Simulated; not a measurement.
## What HCl (I4/mmm) distorts into

Which phase does HCl (I4/mmm) fall into along its unstable mode, and how much energy does it gain?

Main program and level: unnamed code; DFT PBEsol, scalar-relativistic, plane waves, PAW.

The database entry behind the starting cell is an old determination (1933), so it need not match the best structure at ambient conditions.

### Step 1. The starting structure

Symmetry: I4/mmm, No. 139, tetragonal system. The conventional cell has a = 5.328 Å, b = 5.328 Å, c = 3.067 Å, α = 90.00°, β = 90.00°, γ = 90.00°. Nearest to H lie 2 Cl at 1.53 Å. Nearest to Cl lie 2 H at 1.53 Å. Farther neighbours and most contacts between anions are not listed.

Coordinates:

```cif
data_structure
_symmetry_space_group_name_H-M 'P 1'
_symmetry_Int_Tables_number 1
_cell_length_a 5.3283
_cell_length_b 4.0679
_cell_length_c 4.0677
_cell_angle_alpha 81.829
_cell_angle_beta 49.087
_cell_angle_gamma 49.084
_cell_volume 43.54
loop_
_atom_site_label
_atom_site_type_symbol
_atom_site_fract_x
_atom_site_fract_y
_atom_site_fract_z
_atom_site_occupancy
H1 H 0.00000 0.00000 0.00000 1
Cl2 Cl 0.50000 0.50000 0.50000 1
```

### Step 2. Phonons on a q mesh

The cell comes from relaxations at this level that are not shown. Stability and thermal properties need the whole zone. Linear response on a 2×2×2 q mesh gives force constants as far as a supercell of that size would, and the tensors from the zone-centre run are typed in so that the long-range dipole term is interpolated apart.

File input.yaml:

```yaml
crystal:
  lattice:
    - [0.0, 3.7676009632, 3.7677657129]
    - [1.5335275155, 0.0, 3.7677657129]
    - [1.5335275155, 3.7676009632, 0.0]
  atoms:
    - { symbol: H, position: [0.0, 0.0, 0.0] }
    - { symbol: Cl, position: [0.5, 0.5, 0.5] }
kpoints:
  mp_grid: { grid: [8, 8, 8] }
hamiltonian:
  xc: pbesol
scf:
  occupations: { method: fixed }
output:
  eigenvalues: true
phonons:
  method: dfpt
  qmesh: [2, 2, 2]
  temperatures: { t_max: 1000, t_step: 50 }
  qpath:
    path:
      - [[0.0, 0.0, 0.0], [-0.49997814, 1.093e-05, -0.49998907], [4.373e-05, 0.50002186, -0.49997814], [0.0, 0.0, 0.0], [0.0, 0.33283318, 0.33283318]]
      - [[4.373e-05, 0.66718868, -0.33281132], [4.373e-05, 0.50002186, -0.49997814]]
      - [[-0.49997814, 1.093e-05, -0.49998907], [-0.49997814, 0.25001093, -0.24998907], [2.186e-05, 0.50001093, 1.093e-05], [0.0, 0.0, 0.0]]
    npoints: 10
  non_analytic_term:
    high_frequency_dielectric_tensor: [[7.5537, 0.0, 0.0], [0.0, 1.8863, 0.0], [0.0, 0.0, 1.8862]]
    born_effective_charges:
      - { species: H, tensor: [[6.1223, 0.0, 0.0], [0.0, 0.2548, 0.0], [0.0, 0.0, 0.255]] }
      - { species: Cl, tensor: [[-6.1223, 0.0, 0.0], [0.0, -0.2548, 0.0], [0.0, 0.0, -0.255]] }
    source: "zone-centre run at this cell"
```

Command:

```
dft run input.yaml --threads 4 --pin off --max-ram 7168MiB --backend cpu --events-out ev --progress --plain --runs-dir out
```

Numbers of over 12 decimals in the logs are rounded to 6 here.

Log:

```text
Warning: 8 symmetry operations that the atoms keep within the bar at which the run's group was sought (crystal.symmetry.tolerance 1.0e-5, or twice it) were not taken beside the 8 unitary ones that the detection took (of a slab, those that keep its plane). If the more symmetric cell is meant, write the vectors of crystal.lattice to more decimals, or, with the positions in fractional coordinates, give it by lengths and [...]
Engine: dft, aarch64-unknown-linux-gnu
Pseudopotentials: kind: paw
Pseudopotential: H, paw, valence charge 1, recommended cutoff 420 eV (normal), H.paw
Pseudopotential: Cl, paw, valence charge 7, recommended cutoff 420 eV (normal), Cl.paw
Functional definition: PBEsol
  exchange = pbesol_x
  correlation = pbesol_c
Crystal: 2 atoms, lattice volume = 43.538 Å³
Basis set: ecut = 420 eV, 821 PW (Γ), exchange–correlation on 72×72×72 points (8 copies of the dense FFT grid, shifted against one another)
Bands: 8, of which v1, the nominal top of the filled ones, is band 4 counted from 1 (3 counted from 0)
Symmetry: 8 space group operations
k-points: 95 of 512
Non-local potential: H, projectors of the file, l = 0: 2, l = 1: 1
Non-local potential: Cl, projectors of the file, l = 0: 2, l = 1: 2, l = 2: 2
PAW form: soft (Blöchl's): semilocal exchange-correlation on the pseudo side does not see the compensation charge
PAW frozen core: Cl, regenerated for the run's functional, and the local potential with it (the file was generated under x = pbe(κ = 0.804, μ = 0.219515), c = pbe(β = 0.066725))
PAW one-centre angular grid: H, 110 points (default); XC on 64 Gauss nodes
PAW one-centre angular grid: Cl, 110 points (default); XC on 64 Gauss nodes
Initial density: superposition of atomic densities (neutral atoms: chi_scale 0, normalization atom), corrected by the library's trained network
Initial wavefunctions: pseudopotential atomic-orbital guess
Functional: x = pbesol(κ = 0.804, μ = 0.123457), c = pbesol(β = 0.046)
SCF iter   1: F=—  HF=-1076.903354 eV  |F-HF|=—  |Δ(HF+E_count)|=         —  Δρ=6.73e-3  dr2=9.03e-3  ethr=1.77e-3  ⟨swp⟩=5.2  Hψ=5361  notcnv=0  defer=168
preconditioner: auto → none  [insulator: Δε(μ)=2.950 eV  Ē_g=14.930 eV  n_scr=4 (ndim 8)  ℏωp=15.9 eV  f_vac=0.179  ε∞_Penn≈2.1]
SCF iter   2: F=—  HF=-1076.902055 eV  |F-HF|=—  |Δ(HF+E_count)|=   1.30e-3  Δρ=2.81e-3  dr2=1.54e-3  ethr=1.13e-4  ⟨swp⟩=2.0  Hψ=1710  notcnv=0  defer=189
SCF iter   3: F=—  HF=-1076.902015 eV  |F-HF|=—  |Δ(HF+E_count)|=   4.02e-5  Δρ=4.28e-4  dr2=7.06e-5  ethr=1.92e-5  ⟨swp⟩=3.0  Hψ=1299  notcnv=0  defer=190
SCF iter   4: F=—  HF=-1076.901999 eV  |F-HF|=—  |Δ(HF+E_count)|=   1.58e-5  Δρ=7.36e-5  dr2=1.22e-6  ethr=8.83e-7  ⟨swp⟩=2.6  Hψ=1239  notcnv=0  defer=119
SCF iter   5: F=—  HF=-1076.902001 eV  |F-HF|=—  |Δ(HF+E_count)|=   2.08e-6  Δρ=1.24e-5  dr2=6.53e-8  ethr=1.52e-8  ⟨swp⟩=2.6  Hψ=1148  notcnv=0  defer=11
SCF iter   6: F=—  HF=-1076.902002 eV  |F-HF|=—  |Δ(HF+E_count)|=   1.76e-7  Δρ=3.20e-6  dr2=4.01e-9  ethr=8.16e-10  ⟨swp⟩=2.4  Hψ=1118  notcnv=0  defer=34
SCF iter   7: F=-1076.902002 eV  HF=-1076.902002 eV  |F-HF|=2.50e-12  |Δ(HF+E_count)|=  7.31e-10  Δρ=1.39e-7  dr2=8.28e-12  ethr=1.00e-12  ⟨swp⟩=7.5  Hψ=5637  notcnv=0
SCF 1 converged in 7 iterations: F = -1076.902002 eV  dr2 = 8.28e-12
  greatest PAW one-centre occupation: 0.897 electrons in one spin orbital (limit 2), on the Cl atom at site 1 (counted from 0), in its partial waves of l = 0
NSCF: frozen V_eff on 95 k-points
NSCF: frozen V_eff on 95 k-points
DFPT response loops at q = (0, 0, 0) (fractional): preconditioner auto → none (the input reference at scf.mixing.eps_inf says where Resta's filter doesn't serve); β = 0.50; Broyden in place of MSR1
NSCF: frozen V_eff on 520 k-points
DFPT response loops at q = (0, 0, -0.5) (fractional): mixed as the last ones told, above
NSCF: frozen V_eff on 190 k-points
DFPT response loops at q = (0, -0.5, -0.5) (fractional): mixed as the last ones told, above
NSCF: frozen V_eff on 190 k-points
DFPT response loops at q = (-0.5, 0, -0.5) (fractional): mixed as the last ones told, above
NSCF: frozen V_eff on 190 k-points
DFPT response loops at q = (-0.5, -0.5, 0) (fractional): mixed as the last ones told, above
WARN: phonons: 468 modes above zero would be rigid motions if what is in doubt were free, and are counted in the zero-point energy, free energy, entropy and heat capacity. With what each adds to F at 1000 K, by the weight of its row in the mesh: 2.91 cm⁻¹ (-0.000 eV; rigid weight 1.000, of which rotation 0.000), 3.38 cm⁻¹ (-0.000 eV; rigid weight 1.000, of which rotation 0.000), 5.20 cm⁻¹ (-0.000 eV; rigid weight 1.000, of which rotation 0.000), 5.97 cm⁻¹ (-0.000 eV; rigid weight 1.000, of which rotation 0.000), 6.01 cm⁻¹ (-0.000 eV; rigid weight 1.000, of which rotation 0.000), 6.97 cm⁻¹ (-0.000 eV; [rest of the remark cut]
SCF converged after 7 iterations
Free energy (F): -1076.902002 eV
Harris-Foulkes:  -1076.902002 eV  (|F-HF|=2.50e-12)
Internal energy: -1076.902002 eV  (E = F + TS)
E sigma→0 (E₀):  -1076.902002 eV
Fermi energy:    -2.491264 eV
--- Per-component energies (eV) ---
  E_band       = -57.671394
  E_kinetic    = 172.396009
  E_local      = -364.516101  (includes V_loc(G=0)·N_el)
  E_nonlocal   = 30.325592
  E_hartree    = 116.638048
  E_xc         = -113.551365
  E_vxc        = -131.195478  (∫ρ·V_xc dr)
  E_paw        = -642.336245  (= ΣΔE_a)
  E_vpaw       = 2.043250  (= ΣTr[D̂ρ^β])
  E_aug_tail   = -0.000755  (compensation charges beyond the density's cutoff)
  E_ewald      = -275.935617
  E_core_change = 0.078432  (= ΣΔE_core)
  E_smearing   = -0.000000  (= −TS)
  E_closure    = 0.000000  (closes the sum)
  Σ components = -1076.902002   (vs F -1076.902002, Δ=0.00e0)
--- Band table (eV; the first three rows and the last of 95) ---
  k-point 0: bands = ["-16.8257", "-2.9151", "-2.9150", "-2.8520", "0.6170", "4.3209", "8.1562", "13.3820"]
  k-point 1: bands = ["-16.6408", "-4.6544", "-2.8893", "-2.8721", "2.7701", "4.7514", "8.4383", "11.5722"]
  k-point 2: bands = ["-16.1242", "-7.0916", "-2.8008", "-2.7558", "5.5629", "6.5342", "8.5395", "9.6307"]
  k-point 94: bands = ["-16.7225", "-4.0710", "-2.9090", "-2.8031", "0.5121", "7.0813", "8.0160", "10.7348"]
--- Phonons (Γ-DFPT): 6 representative perturbations + reference (Σ response iterations 24) ---
  ASR residual: 1.990e-4 → 0.000e0 eV/Å²; symmetrization residual: 3.774e-7 eV/Å²
  ASR residual per site (eV/Å²): 7.06e-5 1.99e-4
  Γ frequencies (cm⁻¹): -1973.84 -910.98 -910.98 0.00 0.00 0.00
--- Phonons (arbitrary-q DFPT): 5 irreducible q on the 2×2×2 mesh ---
  q = [0.0000, 0.0000, 0.0000] (star 1, of the zone-centre solve; hermiticity 5.38e-8, symmetrization 4.72e-15): -1973.84 -910.98 -910.98 -0.00 -0.00 0.00
  q = [0.0000, 0.0000, -0.5000] (star 4, 6 solved perturbations on 260 of 512 k-point pairs; hermiticity 1.64e-8, symmetrization 3.25e-15): -165.11 -164.67 455.54 647.56 653.25 1868.85
  q = [0.0000, -0.5000, -0.5000] (star 1, 6 solved perturbations on 95 of 512 k-point pairs; hermiticity 7.81e-8, symmetrization 6.42e-14): -1973.84 -897.21 -897.21 36.46 36.47 40.38
  q = [-0.5000, 0.0000, -0.5000] (star 1, 6 solved perturbations on 95 of 512 k-point pairs; hermiticity 6.48e-8, symmetrization 2.99e-11): -1973.85 -912.67 -888.85 -5.80 28.16 36.44
  q = [-0.5000, -0.5000, 0.0000] (star 1, 6 solved perturbations on 95 of 512 k-point pairs; hermiticity 6.54e-8, symmetrization 5.66e-11): -1973.85 -912.67 -888.85 -5.80 28.16 36.42
  sum rule: each row above includes the acoustic sum rule's correction from the zone centre's row sums; it moved no ω² by more than (4.36 cm⁻¹)²
  mesh force constants: q→R imaginary residual 1.38e-49; ASR residual 1.990e-4 → 0.000e0 eV/Å²; symmetrization residual 1.421e-14 eV/Å²
  interpolated dispersion: 84 rows × 6 modes
  density of states and harmonic sums: on the 24×24×24 q-mesh, interpolated from the force constants of a 2×2×2 supercell (with the dipole–dipole term of supplied tensors)
  largest difference from the sums on the solved wave vectors: F 1.43e-1 eV, S 2.17e-4 and C_V 7.94e-5 eV/K
  zero-point energy: 0.120363 eV/cell   skipped modes (ω ≤ 0): 4575, of them read as no rigid motion or as one in doubt: 4572 (2.288e0 modes/cell left out, lowest -1973.85 cm⁻¹)   rigid motions above zero, counted: 468   left out of the sums: 3.81e-1 of the cell's modes: C_V's classical limit lies that fraction below 3 k_B per atom; for a crystal, a wire or a layer, F and S can be off by more, and a phonons.interpolated_qmesh denser along its periods is the remedy for the sampling
```

The job ended after 29 s (4 threads of Arm Neoverse V2, shared host; peak memory 0.59 GiB).

Reading the cycles: dr2 is the Hartree energy of the density residual (eV), the measure of convergence; HF is the Harris–Foulkes estimate of the energy, which meets the free energy F at convergence.

Numbers from this step:

```yaml
gap_on_the_k_mesh: 2.888 eV
volume_per_atom: 21.77 Å³
sum_rule_residual_before_enforcement: 1.99e-4 eV/Å²
lowest_frequency_on_the_path: -1974 cm⁻¹
point_group: mmm
highest_frequency_on_the_path_or_at_a_solved_wavevector: 1945 cm⁻¹
highest_optical_mode_at_the_zone_centre_no_lo_to_term: -911.0 cm⁻¹
lowest_optical_zone_centre_mode: -1974 cm⁻¹
lowest_mode_on_the_q_mesh_acoustic_modes_at_gamma_apart: -1974 cm⁻¹
```

Frequencies (cm⁻¹) solved at each irreducible wavevector; negative means imaginary. Frequencies by wavevector, by row:

| q in reciprocal lattice units | star | mode 1 | mode 2 | mode 3 | mode 4 | mode 5 | mode 6 |
| --- | --- | --- | --- | --- | --- | --- | --- |
| 0 0 0 | 1 | -1974 | -911 | -911 | 0 | 0 | 0 |
| 0 0 -0.5 | 4 | -165.1 | -164.7 | 455.5 | 647.6 | 653.2 | 1869 |
| 0 -0.5 -0.5 | 1 | -1974 | -897.2 | -897.2 | 36.5 | 36.5 | 40.4 |
| -0.5 0 -0.5 | 1 | -1974 | -912.7 | -888.9 | -5.8 | 28.2 | 36.4 |
| -0.5 -0.5 0 | 1 | -1974 | -912.7 | -888.9 | -5.8 | 28.2 | 36.4 |

Interpolated from a 2×2×2 q mesh, rough between the solved points, with the LO-TO term (at Γ the limit along the path; where Γ stands inside the path, tables give the limit on arrival). The phonon branches at the labelled points (cm⁻¹):

```csv
point,branch 1,branch 2,branch 3,branch 4,branch 5,branch 6
Γ,-1974,-911,-889,0,0,0
halfway,-1974,-912,-889,-4,20,26
X,-1974,-913,-889,-6,28,36
halfway,-1974,-904,-894,26,35,36
M,-1974,-897,-897,36,36,40
halfway,-1974,-908,-891,21,28,29
Γ,-1974,-911,-889,0,0,0
halfway,-235,-235,303,377,377,1945
Z,-228,-228,309,386,386,1786
jump to Z0,-228,-228,309,386,386,1786
halfway,-716,-716,-146,70,70,321
M,-1974,-897,-897,36,36,40
jump to X,-1974,-913,-889,-6,28,36
halfway,-491,-484,138,142,186,1628
P,-165,-165,455,650,650,1868
halfway,-165,-165,456,649,652,1868
N,-165,-165,456,648,653,1869
halfway,-490,-487,138,138,188,1823
Γ,-913,-911,0,0,0,1181
```

The phonon branches as a text plot (rows in cm⁻¹; labels by their first letter):

```
   1863 |                       ********         ************
   1700 |                      *                *            *
   1537 |                               *                     *
   1373 |                     *                                *
   1210 |                                      *                *
   1047 |                                *
    884 |
    720 |                           **              *****
    557 |                          *  *           **     **
    394 |                         ******         **********
    230 |                        **    **       *          **
     67 |************************        ********           *****
    -96 |                           **             *******
   -259 |                         **  **         **       **
   -423 |                        *      *       *           *
   -586 |                       *        *     *             *
   -749 |                      *          *   *               *
   -913 |**********************            ****                **
  -1076 |                                 *
  -1239 |                                     *
  -1402 |
  -1566 |
  -1729 |                                  * *
  -1892 |*********************              *
         Γ     X     M       Γ        Z|Z  M|X      P   N       Γ
```

Symmetry leaves 5 wavevectors to solve. The lowest mode among them, the acoustic zeros apart, lies at q = (-0.5, 0, -0.5) and is imaginary, 1973.8i cm⁻¹, so the energy falls along it.

### Step 3. The mode frozen in, largest atomic shift 0 Å

The mode followed lies at q = (-0.5, 0, -0.5) with frequency 1973.9i cm⁻¹, the softest among the wavevectors solved. At small amplitude the distorted cell has space group no. 63 by a symmetry search on the positions. The undistorted cell that holds it gives the zero of energy on the same k mesh.

System of this step: HCl. It takes space group I4/mmm (No. 139, tetragonal). The conventional cell has a = 5.328 Å, b = 5.328 Å, c = 3.067 Å, α = 90.00°, β = 90.00°, γ = 90.00°. Nearest to H lie 2 Cl at 1.53 Å. Cl has 2 H at 1.53 Å nearest. Farther neighbours and most contacts between anions are not listed.

File input.yaml:

```yaml
crystal:
  lattice:
    - [-3.067055031, 0.0, 0.0]
    - [-1.5335275155, 0.0, 3.7677657129]
    - [0.0, 7.5352019263, 0.0]
  atoms:
    - { symbol: H, position: [0.5, 0.0, 0.5] }
    - { symbol: H, position: [1.0, 0.0, 0.0] }
    - { symbol: Cl, position: [0.0, 1.0, 0.5] }
    - { symbol: Cl, position: [0.5, 0.0, 0.0] }
kpoints:
  mp_grid: { grid: [8, 8, 4] }
hamiltonian:
  xc: pbesol
scf:
  occupations: { method: gaussian, width: 0.02 }
output:
  forces: true
  stress: true
  eigenvalues: true
```

Log:

```text
[...]
Crystal: 4 atoms, lattice volume = 87.076 Å³
Basis set: ecut = 420 eV, 1669 PW (Γ), exchange–correlation on 48×60×108 points (8 copies of the dense FFT grid, shifted against one another)
Bands: 12, of which v1, the nominal top of the filled ones, is band 8 counted from 1 (7 counted from 0)
Symmetry: 16 space group operations
[...]
k-points: 63 of 256
[...]
--- Band table (eV; the first three rows and the last of 63) ---
  k-point 0: bands = [... 4 lower, -2.9149, -2.9090, -2.8520, -2.8032, 0.5120, 0.6169, 4.3209, 7.0813]
  k-point 1: bands = [... 4 lower, -2.9007, -2.8990, -2.8604, -2.8199, 0.5270, 0.6010, 4.6506, 6.4197]
  k-point 2: bands = [... 4 lower, -2.8807, -2.8807, -2.8599, -2.8599, 0.5638, 0.5638, 5.4551, 5.4551]
  k-point 62: bands = [... 4 lower, -2.5983, -2.5983, -2.5808, -2.5808, 6.5603, 6.5603, 7.0510, 7.0510]
[key lines of the parts left out:]
SCF converged after 6 iterations
Free energy (F): -2153.803993 eV
Fermi energy:    -1.039403 eV
P = ⅓ Tr σ = -0.0012 GPa (-0.012 kbar)
```

It took 0.91 s on 4 threads; peak memory 0.36 GiB.

Numbers from this step:

| Property | Result |
| --- | --- |
| pressure | -0.001235 GPa |
| gap on the k-mesh | 2.873 eV |
| energy from the undistorted cell | 0 meV/atom |

At this level the gap is 2.87 eV on the k-mesh of the self-consistent run, which can miss the band edges.

### Step 4. The mode frozen in, largest atomic shift 0.22 Å

The atoms are moved along the unstable eigenvector, the largest shift by 0.22 Å, with the cell fixed.

input.yaml, the sections that differ from step 3:

```yaml
crystal:
  lattice:
    - [-3.067055031, 0.0, 0.0]
    - [-1.5335275155, 0.0, 3.7677657129]
    - [0.0, 7.5352019263, 0.0]
  atoms:
    - { symbol: H, position: [0.5717300465, 0.0, 0.5] }
    - { symbol: H, position: [0.9282699535, 0.0, 0.0] }
    - { symbol: Cl, position: [-0.0020416589, 1.0, 0.5] }
    - { symbol: Cl, position: [0.5020416589, 0.0, 0.0] }
# kpoints, hamiltonian, scf, output: as in step 3
```

Log:

```text
[...]
Crystal: 4 atoms, lattice volume = 87.076 Å³
Basis set: ecut = 420 eV, 1669 PW (Γ), exchange–correlation on 48×60×108 points (8 copies of the dense FFT grid, shifted against one another)
Bands: 12, of which v1, the nominal top of the filled ones, is band 8 counted from 1 (7 counted from 0)
Symmetry: 8 space group operations
[...]
k-points: 63 of 256
[...]
--- Band table (eV; the first three rows and the last of 63) ---
  k-point 0: bands = [... 4 lower, -3.8770, -2.9522, -2.9520, -2.8413, 1.9924, 2.0954, 4.2881, 7.0490]
  k-point 1: bands = [... 4 lower, -3.8696, -3.1475, -2.9363, -2.8579, 2.0071, 2.0800, 4.6163, 6.3856]
  k-point 2: bands = [... 4 lower, -3.5692, -3.5692, -2.8975, -2.8975, 2.0434, 2.0434, 5.4195, 5.4195]
  k-point 62: bands = [... 4 lower, -2.6517, -2.6517, -2.6352, -2.6352, 6.5959, 6.5959, 7.1118, 7.1118]
[key lines of the parts left out:]
SCF converged after 6 iterations
Free energy (F): -2154.109376 eV
Fermi energy:    -0.337032 eV
P = ⅓ Tr σ = 3.8574 GPa (38.574 kbar)
```

Run time: 0.96 s. Hardware: 4 threads; peak memory 0.36 GiB.

This step gave:

* pressure: 3.857 GPa
* gap on the k-mesh: 4.381 eV
* energy from the undistorted cell: -76.35 meV/atom

The energy, extrapolated to zero smearing, is -76.35 meV/atom against the undistorted cell.

The run ends at a pressure of 3.86 GPa, with forces up to 0.016 eV/Å.

### Step 5. Energy along the mode, all amplitudes (two of the runs are shown above)

An imaginary frequency means negative curvature, so the energy should fall and then rise again as anharmonic terms take over.

This step gave:

```
depth at the lowest point sampled  : 76.35 meV/atom
largest atomic shift at that point : 0.22 Å
```

Energy from the parent against largest atomic shift:

```csv
largest atomic shift (Å),energy from the parent (meV/atom)
0.000,0
0.040,-5.77
0.080,-21.3
0.140,-52.2
0.220,-76.3
0.320,-3.14
0.450,474
```

Displacement at unit largest shift by atom:

| atom | x (Å) | y (Å) | z (Å) | size |
| --- | --- | --- | --- | --- |
| H1 | -1.00 | 0.00 | 0.00 | 1.00 |
| H2 | 1.00 | 0.00 | 0.00 | 1.00 |
| Cl3 | 0.03 | 0.00 | 0.00 | 0.03 |
| Cl4 | -0.03 | 0.00 | 0.00 | 0.03 |

The lowest of the steps tried is at 0.22 Å, 76.3 meV/atom below the parent; the bottom of the well need not coincide with a step.

[end of part 1 of 2]

[Logs are printed without paths, hosts, clocks, repeated set-up lines and the standing remarks that a program may print on its own settings, such as how far it seeks lower states.]

[Hosts, paths, dates, database ids (printed as entryN), source tags and the programs' standing remarks are cut or masked in the printed files.]
